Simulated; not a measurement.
**Magnetic state of HoBi from several starts**

Wanted: the moments of HoBi and the energy of each order that was tried.

Method: PBEsol with U = 6 eV on Ho f; plane-wave spin-polarised DFT, collinear, default PAW files, self-consistent single point.

In doubt: a part-filled 4f shell, where there is one, can sit in one of many states (steps 2, 3, 4), so energies may not be the lowest and differences between runs may mislead; couplings from runs with rigid moments are approximate, which bears on exchange couplings and what follows from them; derivatives with an open 4f shell can jump between states (in some of the runs), which bears on exchange couplings and what follows from them.

### 1. The starting structure

Symmetry: Fm-3m, No. 225, cubic system. The conventional cell has a = 6.228 Å, b = 6.228 Å, c = 6.228 Å, α = 90.00°, β = 90.00°, γ = 90.00°. Nearest to Ho lie 6 Bi at 3.11 Å. Nearest to Bi lie 6 Ho at 3.11 Å. Farther neighbours are not listed.

### 2. Order 1, typed as ferro +

The density is converged from the given moments; the state reached depends on that start.

All moments start parallel, the simplest order.

input.yaml

```yaml
crystal:
  lattice:
    - [0.0, 3.114, 3.114]
    - [3.114, 0.0, 3.114]
    - [3.114, 3.114, 0.0]
  atoms:
    - { symbol: Ho, position: [0.0, 0.0, 0.0], spin: 4.0 }
    - { symbol: Bi, position: [0.5, 0.5, 0.5] }
magnetization:
  spin_polarized: true
kpoints:
  mp_grid: { grid: [10, 10, 10] }
hamiltonian:
  xc: pbesol
  hubbard: { sites: [{ species: Ho, l: f, u_eff: 6.0 }] }
scf:
  occupations: { method: fermi_dirac, width: 0.15 }
checkpoint:
  write: ground.run
  compress: false
  write_wavefunctions: false
  write_every: 100000
```

Launch:

```console
$ dft run input.yaml --threads 4 --pin off --max-ram 8192MiB --backend cpu --events-out ev --progress --plain --runs-dir out
```

Numbers of over 12 decimals in the logs are rounded to 6 here.

Output:

```text
Ho: projections on atomic orbitals take those of the free atom [Kr 4d10] 4f11 5s2 5p6 5d0 6s2, of charge +0.00 (hamiltonian.pseudopotentials.projection_atoms); the dataset's partial waves leave at most 4.5e-4 of an orbital's norm unspanned inside its sphere
Bi: projections on atomic orbitals take those of the free atom [Xe 4f14] 5d10 6s2 6p3, of charge +0.00 (hamiltonian.pseudopotentials.projection_atoms); the dataset's partial waves leave at most 4.7e-5 of an orbital's norm unspanned inside its sphere
Engine: dft, x86_64-unknown-linux-gnu
Pseudopotentials: kind: paw
Pseudopotential: Ho, paw, valence charge 21, recommended cutoff 420 eV (normal), Ho.paw
Pseudopotential: Bi, paw, valence charge 15, recommended cutoff 420 eV (normal), Bi.paw
Functional definition: PBEsol
  exchange = pbesol_x
  correlation = pbesol_c
Crystal: 2 atoms, lattice volume = 60.393 Å³
Basis set: ecut = 420 eV, 1243 PW (Γ)
Bands: 26, of which v1, the nominal top of the filled ones, is band 18 counted from 1 (17 counted from 0)
Symmetry: 48 space group operations
Space group: Fm-3m (ITA 225), of the structure as read, at distance tolerance 3.9e-5 Å
Magnetic group: BNS 225.116 (UNI 1618), of the structure as read, at distance tolerance 3.9e-5 Å
k-points: 47 of 1000
Non-local potential: Ho, projectors of the file, l = 0: 3, l = 1: 2, l = 2: 2, l = 3: 3
Non-local potential: Bi, projectors of the file, l = 0: 2, l = 1: 2, l = 2: 2, l = 3: 2
PAW form: soft (Blöchl's): semilocal exchange-correlation on the pseudo side does not see the compensation charge
PAW frozen core: Ho, regenerated for the run's functional, and the local potential with it (the file was generated under x = pbe(κ = 0.804, μ = 0.219515), c = pbe(β = 0.066725))
PAW frozen core: Bi, regenerated for the run's functional, and the local potential with it (the file was generated under x = pbe(κ = 0.804, μ = 0.219515), c = pbe(β = 0.066725))
PAW one-centre angular grid: Ho, 590 points (default); XC on 64 Gauss nodes
PAW one-centre angular grid: Bi, 590 points (default); XC on 64 Gauss nodes
Initial density: superposition of atomic densities (chi_scale 0.1, normalization cell, long waves kept (reshape's long-wave potential 0.00 eV rms))
Initial wavefunctions: pseudopotential atomic-orbital guess
Functional: x = pbesol(κ = 0.804, μ = 0.123457), c = pbesol(β = 0.046)
SCF iter   1: F=—  HF=-23450.660192 eV  |F-HF|=—  |Δ(HF+E_count)|=         —  Δρ=3.16e-2 (↑2.66e-2 ↓3.16e-2)  dr2=1.02e0  dr2_m=2.72e-1  M=3.803 μB ∫|m|=3.838 μB  β_m=0.30  ethr=3.10e-3  ⟨swp⟩=5.3  Hψ=9699  notcnv=0  defer=35
preconditioner: auto → Kerker (q_TF=auto, 2.503 Å⁻¹)  [metal: Δε(μ)=0.005 eV  Ē_g=15.997 eV  σ=0.150 eV  W_gap=0.01  n_scr=14 (ndim 8)  ℏωp=27.9 eV  f_vac=0.000  D(μ)=0.75/eV (n_scr^D=0)]
spin=Collinear: Kerker preconditioning applied to the charge; magnetization (m = ρ↑ − ρ↓) channel mixes plain (no charge-response kernel on spin).
SCF iter   2: F=—  HF=-23450.524872 eV  |F-HF|=—  |Δ(HF+E_count)|=   1.35e-1  Δρ=2.88e-2 (↑1.96e-2 ↓2.88e-2)  dr2=4.70e-1  dr2_m=2.18e-1  M=3.860 μB ∫|m|=3.901 μB  β_m=0.51  ethr=2.83e-3  ⟨swp⟩=1.6  Hψ=3355  notcnv=0
SCF iter   3: F=—  HF=-23450.775621 eV  |F-HF|=—  |Δ(HF+E_count)|=   2.51e-1  Δρ=1.44e-2 (↑3.89e-3 ↓1.44e-2)  dr2=7.71e-2  dr2_m=3.59e-2  M=4.000 μB ∫|m|=4.066 μB  β_m=0.78  ethr=1.30e-3  ⟨swp⟩=2.0  Hψ=4786  notcnv=0
SCF iter   4: F=—  HF=-23450.801682 eV  |F-HF|=—  |Δ(HF+E_count)|=   2.61e-2  Δρ=3.06e-3 (↑1.45e-3 ↓3.06e-3)  dr2=1.79e-3  dr2_m=2.33e-3  M=4.019 μB ∫|m|=4.098 μB  β_m=0.81  ethr=2.14e-4  ⟨swp⟩=2.0  Hψ=5094  notcnv=0
SCF iter   5: F=—  HF=-23450.825976 eV  |F-HF|=—  |Δ(HF+E_count)|=   2.43e-2  Δρ=2.57e-3 (↑4.89e-4 ↓2.57e-3)  dr2=2.39e-3  dr2_m=1.09e-3  M=3.995 μB ∫|m|=4.069 μB  β_m=0.91  ethr=4.98e-6  ⟨swp⟩=2.2  Hψ=4323  notcnv=1
SCF iter   6: F=—  HF=-23450.833438 eV  |F-HF|=—  |Δ(HF+E_count)|=   7.46e-3  Δρ=9.60e-4 (↑1.47e-4 ↓9.60e-4)  dr2=4.88e-4  dr2_m=1.33e-4  M=3.980 μB ∫|m|=4.050 μB  β_m=0.95  ethr=4.98e-6  ⟨swp⟩=2.2  Hψ=4406  notcnv=0
SCF iter   7: F=—  HF=-23450.833471 eV  |F-HF|=—  |Δ(HF+E_count)|=   3.26e-5  Δρ=2.54e-4 (↑2.54e-4 ↓2.02e-4)  dr2=2.54e-5  dr2_m=2.33e-5  M=3.977 μB ∫|m|=4.046 μB  β_m=0.92  ethr=1.36e-6  ⟨swp⟩=2.0  Hψ=4568  notcnv=1
SCF iter   8: F=—  HF=-23448.816535 eV  |F-HF|=—  |Δ(HF+E_count)|=         —  Δρ=1.13e-1 (↑5.53e-2 ↓1.13e-1)  dr2=1.97e0  dr2_m=3.92e0  M=2.656 μB ∫|m|=2.716 μB  β_m=0.92  ethr=7.07e-8  ⟨swp⟩=2.0  Hψ=4428  notcnv=0
Mixer restart at iter 8: flushing history
SCF iter   9: F=—  HF=-23450.992299 eV  |F-HF|=—  |Δ(HF+E_count)|=    2.18e0  Δρ=1.70e-2 (↑1.70e-2 ↓8.70e-3)  dr2=2.15e-1  dr2_m=1.33e-2  M=2.764 μB ∫|m|=2.807 μB  β_m=0.91  ethr=7.07e-8  ⟨swp⟩=8.9  Hψ=16362  notcnv=0
[...]
SCF iter  17: F=—  HF=-23450.433595 eV  |F-HF|=—  |Δ(HF+E_count)|=   2.09e-3  Δρ=6.69e-4 (↑7.48e-5 ↓6.69e-4)  dr2=2.99e-4  dr2_m=5.21e-5  M=3.243 μB ∫|m|=3.243 μB  β_m=0.89  ethr=7.07e-8  ⟨swp⟩=3.2  Hψ=6551  notcnv=0
SCF iter  18: F=—  HF=-23450.432353 eV  |F-HF|=—  |Δ(HF+E_count)|=   1.24e-3  Δρ=4.52e-4 (↑4.66e-5 ↓4.52e-4)  dr2=1.00e-4  dr2_m=3.30e-5  M=3.239 μB ∫|m|=3.239 μB  β_m=0.95  ethr=7.07e-8  ⟨swp⟩=3.1  Hψ=5321  notcnv=0
Symmetry: 24 space group operations
k-points: 61 of 1000
Initial density: handed on by an earlier stage of this run
SCF iter   1: F=—  HF=-23450.839532 eV  |F-HF|=—  |Δ(HF+E_count)|=         —  Δρ=1.79e-2 (↑2.99e-4 ↓1.79e-2)  dr2=2.12e-2  dr2_m=4.45e-2  M=3.964 μB ∫|m|=4.045 μB  ethr=2.78e-6  ⟨swp⟩=6.7  Hψ=17863  notcnv=0  defer=58
iteration 1: the SCF starts in the orbital order of the open f shells that the search before it chose, by its bands or by converging an SCF in each of two, with that order's moments; the next order that was found lies 381 meV higher
preconditioner: auto → Kerker (q_TF=auto, 2.503 Å⁻¹)  [metal: Δε(μ)=0.172 eV  Ē_g=16.766 eV  σ=0.150 eV  W_gap=0.27  n_scr=14 (ndim 8)  ℏωp=27.9 eV  f_vac=0.000  D(μ)=0.36/eV (n_scr^D=0)]
spin=Collinear: Kerker preconditioning applied to the charge; magnetization (m = ρ↑ − ρ↓) channel mixes plain (no charge-response kernel on spin).
SCF iter   2: F=—  HF=-23450.846785 eV  |F-HF|=—  |Δ(HF+E_count)|=   7.25e-3  Δρ=2.70e-3 (↑1.20e-3 ↓2.70e-3)  dr2=1.05e-2  dr2_m=3.46e-4  M=3.981 μB ∫|m|=4.064 μB  β_m=0.30  ethr=2.78e-6  ⟨swp⟩=3.2  Hψ=8305  notcnv=1
SCF iter   3: F=—  HF=-23450.844881 eV  |F-HF|=—  |Δ(HF+E_count)|=   1.90e-3  Δρ=4.54e-4 (↑4.54e-4 ↓4.38e-4)  dr2=5.76e-4  dr2_m=5.48e-5  M=3.967 μB ∫|m|=4.049 μB  β_m=0.29  ethr=2.78e-6  ⟨swp⟩=2.4  Hψ=6109  notcnv=0
SCF iter   4: F=—  HF=-23450.844696 eV  |F-HF|=—  |Δ(HF+E_count)|=   1.85e-4  Δρ=4.27e-4 (↑4.27e-4 ↓3.09e-4)  dr2=6.66e-4  dr2_m=9.18e-6  M=3.969 μB ∫|m|=4.052 μB  β_m=0.52  ethr=1.60e-6  ⟨swp⟩=2.0  Hψ=3782  notcnv=0
SCF iter   5: F=—  HF=-23450.844517 eV  |F-HF|=—  |Δ(HF+E_count)|=   1.79e-4  Δρ=4.59e-4 (↑5.82e-5 ↓4.59e-4)  dr2=8.57e-5  dr2_m=2.91e-5  M=3.965 μB ∫|m|=4.049 μB  β_m=0.76  ethr=1.60e-6  ⟨swp⟩=2.9  Hψ=5887  notcnv=0
SCF iter   6: F=—  HF=-23450.844541 eV  |F-HF|=—  |Δ(HF+E_count)|=   2.44e-5  Δρ=1.11e-4 (↑7.75e-5 ↓1.11e-4)  dr2=1.64e-5  dr2_m=2.18e-7  M=3.965 μB ∫|m|=4.048 μB  β_m=0.71  ethr=2.38e-7  ⟨swp⟩=2.0  Hψ=5084  notcnv=0
SCF iter   7: F=—  HF=-23450.844537 eV  |F-HF|=—  |Δ(HF+E_count)|=   4.21e-6  Δρ=3.57e-5 (↑1.09e-5 ↓3.57e-5)  dr2=7.71e-7  dr2_m=2.53e-7  M=3.966 μB ∫|m|=4.049 μB  β_m=0.85  ethr=4.56e-8  ⟨swp⟩=2.0  Hψ=5011  notcnv=0
SCF iter   8: F=-23450.844537 eV  HF=-23450.844537 eV  |F-HF|=6.98e-8  |Δ(HF+E_count)|=   3.91e-7  Δρ=4.55e-6 (↑2.63e-6 ↓4.55e-6)  dr2=2.59e-8  dr2_m=1.59e-9  M=3.966 μB ∫|m|=4.049 μB  ethr=2.78e-10  ⟨swp⟩=2.7  Hψ=12287  notcnv=0
SCF 1 converged in 8 iterations: F = -23450.844537 eV  dr2 = 2.59e-8
  greatest PAW one-centre occupation: 0.995 electrons in one spin orbital (limit 2), on the Ho atom at site 0 (counted from 0), in its partial waves of l = 0
SCF converged after 26 iterations (18 of them in the search for the orbital order of the open f shells)
Magnetization: 3.9657 μB (19.9829 up, 16.0171 down)
Absolute magnetization: 4.0431 μB (∫|ρ↑−ρ↓|, with the PAW one-centre terms)
Spin contamination: 0.0255 ħ² per cell (⟨S²⟩ above its minimum at these occupations)
Per-site moments (μB) at R_I (Å): [(3.976711, 1.284525), (-0.029467, 1.284525)]
Free energy (F): -23450.844537 eV
Harris-Foulkes:  -23450.844537 eV  (|F-HF|=6.98e-8)
Internal energy: -23450.787879 eV  (E = F + TS)
E sigma→0 (E₀):  -23450.816208 eV
Entropy (-TS):   -0.056658 eV (-28.329 meV/atom)
Fermi energy:    12.219660 eV
--- Per-component energies (eV) ---
  E_band       = -133.744315
  E_kinetic    = 682.521032
  E_local      = -5379.534366  (includes V_loc(G=0)·N_el)
  E_nonlocal   = 1167.978310
  E_hartree    = 2138.426973
  E_xc         = -346.863448
  E_vxc        = -371.527306  (∫ρ·V_xc dr)
  E_hubbard    = 0.312877  (on-site DFT+U / exact-exchange correction)
  E_vhub       = -29.528224  (the Hubbard potential's part of the band-sum identity)
  E_paw        = -17390.959047  (= ΣΔE_a)
  E_vpaw       = -480.504177  (= ΣTr[D̂ρ^β])
  E_aug_tail   = -0.000439  (compensation charges beyond the density's cutoff)
  E_ewald      = -4323.650613
  E_core_change = 0.980843  (= ΣΔE_core)
  E_smearing   = -0.056658  (= −TS)
  E_closure    = -0.000000  (closes the sum)
  Σ components = -23450.844537   (vs F -23450.844537, Δ=0.00e0)
--- Band table (eV; the first three rows and the last of 122) ---
  k-point 0 ↑: bands = [... 14 lower, 4.0641, 4.0641, 4.0641, 13.3222, 13.3222, 13.3222, 13.3226, 13.3226, ... 4 higher]
  k-point 1 ↑: bands = [... 14 lower, 4.0634, 4.0634, 4.0648, 11.8924, 12.4846, 12.4846, 13.5383, 13.5383, ... 4 higher]
  k-point 2 ↑: bands = [... 14 lower, 4.0618, 4.0618, 4.0674, 10.3396, 11.6245, 11.6245, 13.7163, 13.8442, ... 4 higher]
  k-point 60 ↓: bands = [... 14 lower, 10.0877, 10.1363, 12.8502, 12.8862, 12.9042, 13.1101, 14.3532, 15.1848, ... 4 higher]
Occupation matrices written to <dir>
```

The job ended after 43 s (4 threads of Intel Xeon 6975P-C (Granite Rapids), shared host; peak memory 0.58 GiB; 2.4 min of CPU time).

Site moment by atom:

| atom | site moment (μB) |
| --- | --- |
| Ho1 | 3.98 |
| Bi2 | -0.03 |

The run ends ferromagnetic, with moments up to 3.98 μB.

### 3. Run 2 (antiferro q=(0,0,1/2) +−)

Wavevectors q are in fractions of the reciprocal vectors of the first cell as typed.

Opposed moments come next; the k mesh has the same density, so that energies compare.

This order needs a doubled cell of 4 atoms.

input.yaml, the sections that differ from step 2:

```yaml
crystal:
  lattice:
    - [0.0, 3.114, 3.114]
    - [3.114, 0.0, 3.114]
    - [6.228, 6.228, 0.0]
  atoms:
    - { symbol: Ho, position: [0.0, 0.0, 0.0], spin: 4.0 }
    - { symbol: Ho, position: [0.0, 0.0, 0.5], spin: -4.0 }
    - { symbol: Bi, position: [0.5, 0.5, 0.25] }
    - { symbol: Bi, position: [0.5, 0.5, 0.75] }
kpoints:
  mp_grid: { grid: [10, 10, 5] }
# magnetization, hamiltonian, scf, checkpoint: as in step 2
```

Output:

```text
[...]
band count auto-derived: 49 (N_el = 72.0; filled up to band 36; 48 by the electrons, moments and atoms)
[...]
Crystal: 4 atoms, lattice volume = 120.786 Å³
Basis set: ecut = 420 eV, 2413 PW (Γ)
Bands: 49, of which v1, the nominal top of the filled ones, is band 36 counted from 1 (35 counted from 0)
Symmetry: 12 space group operations
[...]
k-points: 58 of 500
[...]
Starting magnetic order: antiferromagnet; a translation exchanges its spin sublattices: spin-degenerate at every k-point
[...]
SCF iter   1: F=—  HF=-46900.831646 eV  |F-HF|=—  |Δ(HF+E_count)|=         —  Δρ=3.62e-2 (↑3.62e-2 ↓3.62e-2)  dr2=1.91e0  dr2_m=9.39e-1  M=-0.000 μB ∫|m|=7.963 μB  β_m=0.30  ethr=3.10e-3  ⟨swp⟩=6.0  Hψ=20218  notcnv=0  defer=60
[...]
SCF iter  22: F=—  HF=-46900.863820 eV  |F-HF|=—  |Δ(HF+E_count)|=   1.76e-4  Δρ=5.81e-4 (↑4.08e-5 ↓5.81e-4)  dr2=4.50e-4  dr2_m=8.91e-5  M=-0.002 μB ∫|m|=6.424 μB  β_m=0.98  ethr=1.77e-7  ⟨swp⟩=2.0  Hψ=9721  notcnv=0
Symmetry: 6 space group operations
k-points: 86 of 500
[...]
SCF iter   1: F=—  HF=-46901.684065 eV  |F-HF|=—  |Δ(HF+E_count)|=         —  Δρ=1.27e-2 (↑1.27e-2 ↓1.27e-2)  dr2=4.38e-2  dr2_m=8.88e-2  M=-0.000 μB ∫|m|=8.160 μB  ethr=1.39e-6  ⟨swp⟩=8.8  Hψ=49364  notcnv=0  defer=141
[...]
SCF iter  13: F=-46901.693531 eV  HF=-46901.693531 eV  |F-HF|=4.78e-8  |Δ(HF+E_count)|=   2.55e-8  Δρ=5.12e-6 (↑4.14e-6 ↓5.12e-6)  dr2=4.60e-8  dr2_m=1.15e-8  M=0.000 μB ∫|m|=8.168 μB  ethr=3.45e-11  ⟨swp⟩=2.1  Hψ=26241  notcnv=0
SCF 1 converged in 13 iterations: F = -46901.693531 eV  dr2 = 4.60e-8
[...]
SCF converged after 35 iterations (22 of them in the search for the orbital order of the open f shells)
Magnetization: 0.0000 μB (36.0000 up, 36.0000 down)
Absolute magnetization: 8.1552 μB (∫|ρ↑−ρ↓|, with the PAW one-centre terms)
[...]
Per-site moments (μB) at R_I (Å): [(3.998476, 1.284525), (-3.998467, 1.284525), (7.172499154401327e-8, 1.284525), (7.172499175340653e-8, 1.284525)]
Free energy (F): -46901.693531 eV
[...]
Internal energy: -46901.578914 eV  (E = F + TS)
E sigma→0 (E₀):  -46901.636223 eV
Entropy (-TS):   -0.114617 eV (-28.654 meV/atom)
Fermi energy:    12.220277 eV
[...]
--- Band table (eV; the first three rows and the last of 172) ---
  k-point 0 ↑: bands = [... 32 lower, 10.4917, 12.6399, 12.6743, 12.6743, 13.0783, 13.4553, 13.4553, 13.4573, ... 9 higher]
  k-point 1 ↑: bands = [... 32 lower, 10.6239, 11.8418, 12.3822, 12.3822, 12.9267, 13.0405, 13.0405, 13.0810, ... 9 higher]
  k-point 2 ↑: bands = [... 32 lower, 11.0073, 11.0073, 11.6586, 11.6586, 12.8703, 12.9368, 12.9368, 13.0764, ... 9 higher]
  k-point 85 ↓: bands = [... 32 lower, 9.7097, 10.0444, 10.6100, 10.6543, 12.8780, 12.8915, 12.8977, 13.1045, ... 9 higher]
Occupation matrices written to <dir>
```

The job ended after 2.8 min (4 threads; peak memory 1.1 GiB).

Site moment by atom:

| atom | site moment (μB) |
| --- | --- |
| Ho1 | 4.00 |
| Ho2 | -4.00 |
| Bi3 | 0.00 |
| Bi4 | 0.00 |

The run ends antiferromagnetic, with moments up to 4.00 μB, 1.11 meV an atom below the first run in free energy.

### 4. Start 3: antiferro q=(0,1/2,1/2) +−

The density is converged from the given moments; the state reached depends on that start.

The cell is doubled to 4 atoms to hold this order.

This run holds the same structure in another cell (b 4.404 → 8.808 Å, c 8.808 → 7.628 Å, α 60.0 → 30.0°, β 60.0 → 54.7°).

input.yaml, the sections that differ from step 3:

```yaml
crystal:
  lattice:
    - [0.0, 3.114, 3.114]
    - [6.228, 0.0, 6.228]
    - [6.228, 3.114, 3.114]
  atoms:
    - { symbol: Ho, position: [0.0, 0.0, 0.0], spin: 4.0 }
    - { symbol: Ho, position: [0.0, 0.5, 0.0], spin: -4.0 }
    - { symbol: Bi, position: [0.5, 0.0, 0.5] }
    - { symbol: Bi, position: [0.5, 0.5, 0.5] }
kpoints:
  mp_grid: { grid: [10, 5, 10] }
# magnetization, hamiltonian, scf, checkpoint: as in step 3
```

Output:

```text
[...]
Crystal: 4 atoms, lattice volume = 120.786 Å³
Basis set: ecut = 420 eV, 2405 PW (Γ)
Bands: 49, of which v1, the nominal top of the filled ones, is band 36 counted from 1 (35 counted from 0)
Symmetry: 16 space group operations
[...]
k-points: 63 of 500
[...]
k-point 1 ↑: bands = [... 32 lower, 11.4754, 11.8451, 12.3380, 12.3696, 12.4722, 12.9595, 13.0410, 13.0762, ... 9 higher]
  k-point 2 ↑: bands = [... 32 lower, 10.3529, 11.1463, 11.6386, 11.6413, 12.8767, 12.9090, 12.9328, 13.0687, ... 9 higher]
  k-point 92 ↓: bands = [... 32 lower, 9.9609, 10.0828, 10.0942, 10.1023, 12.8557, 12.8872, 12.9121, 13.1106, ... 9 higher]
Occupation matrices written to <dir>
[key lines of the parts left out:]
SCF converged after 31 iterations (20 of them in the search for the orbital order of the open f shells)
Magnetization: -0.0001 μB (36.0000 up, 36.0000 down)
Free energy (F): -46901.690724 eV
Fermi energy:    12.220103 eV
```

Run time: 2.8 min. Hardware: 4 threads; peak memory 1.2 GiB.

Site moment by atom:

| atom | site moment (μB) |
| --- | --- |
| Ho1 | 3.99 |
| Ho2 | -3.99 |
| Bi3 | 0.01 |
| Bi4 | -0.01 |

The run ends antiferromagnetic, with moments up to 3.99 μB, 0.412 meV an atom below the first run in free energy.

### 5. Energies of the orders

Lowest of the starts tried; no proof of the ground state. Ranking, by row:

| typed order | final state | order kept | energy over the lowest (meV an atom) | energy (meV a magnetic atom) | largest moment (μB) | net moment (μB a cell) | atoms |
| --- | --- | --- | --- | --- | --- | --- | --- |
| antiferro q=(0,0,1/2) +- | antiferromagnetic | yes | 0 | 0 | 3.998 | 0 | 4 |
| antiferro q=(0,1/2,1/2) +- | antiferromagnetic | yes | 0.702 | 1.404 | 3.986 | 0 | 4 |
| ferro + | ferromagnetic | yes | 1.114 | 2.228 | 3.977 | 3.966 | 2 |

### 6. Against a Heisenberg model

Couplings from a run on the lowest state (rigid moments), the nearest shells, then any above a tenth of the largest J:

| pair | distance (Å) | mean J (meV) | range within the shell (meV) |
| --- | --- | --- | --- |
| Ho–Ho | 4.40 | -0.0320 | 0.015 |
| Ho–Ho | 6.23 | -0.132 | 0 |
| Ho–Ho | 7.63 | -0.0100 | 0 |
| Ho–Ho | 8.81 | 0.00104 | 0 |
| Ho–Ho | 9.85 | -0.00654 | 0 |

With E = −Σ J e·e over ordered pairs, summed pair by pair out to 10.79 Å, the orders cost (meV a magnetic atom):

| typed order | self-consistent | from the couplings |
| --- | --- | --- |
| antiferro q=(0,0,1/2) +- | 0.0 | 0.0 |
| antiferro q=(0,1/2,1/2) +- | 1.4 | 1.4 |
| ferro + | 2.2 | 2.4 |

### 7. Summary of results

```json
{
 "lowest state found": "antiferromagnetic (typed antiferro q=(0,0,1/2) +−)",
 "largest site moment in that state": "4.00 μB",
 "net moment a cell in that state": "0 μB",
 "next state": "antiferromagnetic, 1.40 meV a magnetic atom higher"
}
```

Of the runs that finished, the antiferromagnetic state from the start «antiferro q=(0,0,1/2) +−» lies lowest, with moments up to 4.00 μB, 1.4 meV a magnetic atom below the next, another antiferromagnetic state. The two lowest states lie so close that the mesh, the functional or spin–orbit coupling could swap them. The moments on Ho change by no more than 1 % between the orders, so they keep their size. The couplings rank the orders as the self-consistent runs do; the largest miss is 0.219 meV, on an order at 2.23 meV.

**Limits.** Only free energies at a smearing of 0.15 eV are compared; with states at the Fermi level the differences shift at zero width. Only 3 distinct end states were reached, which is no proof of the ground state: further patterns and wavevectors are not in the ranking. The cell is a database entry; whether it is the phase that this substance takes at low temperature was not checked, so the results belong to this structure alone. Open f shells have many stationary orbital fillings and no spin–orbit coupling acts here, so the state need not be the lowest and spin-only moments miss the orbital part.

[Logs and program files are shortened in this print: banners, set-up blocks, solver, clock and traceback lines can be left out without a mark of their own.]

[Logs are printed without paths, hosts, clocks, repeated set-up lines and the standing remarks that a program may print on its own settings, such as how far it seeks lower states.]

[Hosts, paths, dates, database ids (printed as entryN), source tags and the programs' standing remarks are cut or masked in the printed files.]

[Where a cell is said to come from a database of computed structures, the database is the Materials Project.]
